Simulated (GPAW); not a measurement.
# A resonance of the Se K edge of Cu2Se (Berzelianite, F-43m) against bond length

The cell was scaled uniformly, with the atoms at fixed fractional places, and the Se K spectrum of atom 1 (4 Cu at 2.53 Å and 6 Cu at 2.92 Å (10-fold, site symmetry -43m) at V × 1) was computed each time (GPAW, PBE, excited-electron core hole (neutral cell), 12-atom cell with 5.8 Å between holes, 5×5×5 k points, dipole transitions, Gaussian full width 2.33 eV up to 4 eV, rising linearly to 3.5 eV at 25 eV). One of the maxima over 12 eV that can be followed through the series is drawn at random; its energy counts from each run's own zero, the lowest empty level, and is refined by a parabola through three grid points.

| volume | nearest distance R (Å) | maximum (eV) |
| --- | --- | --- |
| V × 0.91 | 2.451 | 24.79 |
| V × 0.97 | 2.503 | 23.83 |
| V × 1 | 2.529 | ? |
| V × 1.03 | 2.554 | 23.07 |

The database entry behind the starting cell is an old determination (1945), so it need not match the best structure at ambient conditions.

Q: A scattering resonance should follow E = a + b/R². Fit this to the given rows and predict the maximum at V × 1.

With x = 1/R²: 0.16646, 0.15962 and 0.15331 Å⁻², mean 0.15980; the mean of E is 23.897 eV. Σ(x − x̄)(E − Ē) = 0.01133 and Σ(x − x̄)² = 8.651e-05, so b = 130.9 eV Å² and a = 23.897 − 130.9 × 0.15980 = 2.97 eV. The line passes the given rows within 0.04 eV. At R = 2.529 Å, x = 0.15635 and E = 23.45 eV. The run gives 23.40 eV: the interpolation misses by +0.05 eV, against a total move of 1.72 eV over the series. The offset a shouldn't be read as the rule's energy origin: the zero itself moves with volume. Over so small a range of R any smooth trend fits this form. The script folds with a Gaussian, whereas the core hole's own line is a Lorentzian, so the onset is too steep and the first peak too high. The unit cell's mesh shows no gap over 0.35 eV. That is right for a metallic compound; for a small-gap or correlated insulator it would be the fault of the functional or of the assumed magnetic order, and the hole would be screened too well.

Wall times in the study that this comes from, which may hold more runs than are used here (GPAW, PBE, Cu2Se, cutoff 430 eV), all on 2 MPI ranks of Arm Neoverse V1, shared host:

| run | atoms | k-mesh | spectrum's k-mesh | empty bands | core hole | wall time |
| --- | --- | --- | --- | --- | --- | --- |
| SCF | 3 | 7×7×7 | – | – | – | 7.8 s |
| core-level spectrum | 12 | 4×4×4 | 5×5×5 | 121 | XCH | 2.5 min |
| core-level spectrum | 12 | 5×5×5 | 5×5×5 | 111 | XCH | 2.3 min |
| core-level spectrum | 12 | 4×4×4 | 5×5×5 | 118 | XCH | 2.4 min |
| core-level spectrum | 12 | 4×4×4 | 5×5×5 | 125 | XCH | 2.6 min |

[Hosts, paths, dates, database ids (printed as entryN), source tags and the programs' standing remarks are cut or masked in the printed files.]

[Lists of maxima count a maximum above −3 eV only where it reaches 4 % of the highest in the window and stands out from its surroundings by 2 % of it (1.5 % where it reaches 55 %); shoulders and weaker maxima are passed over, and of the rest the first, up to two pre-edge ones and the few strongest are named.]
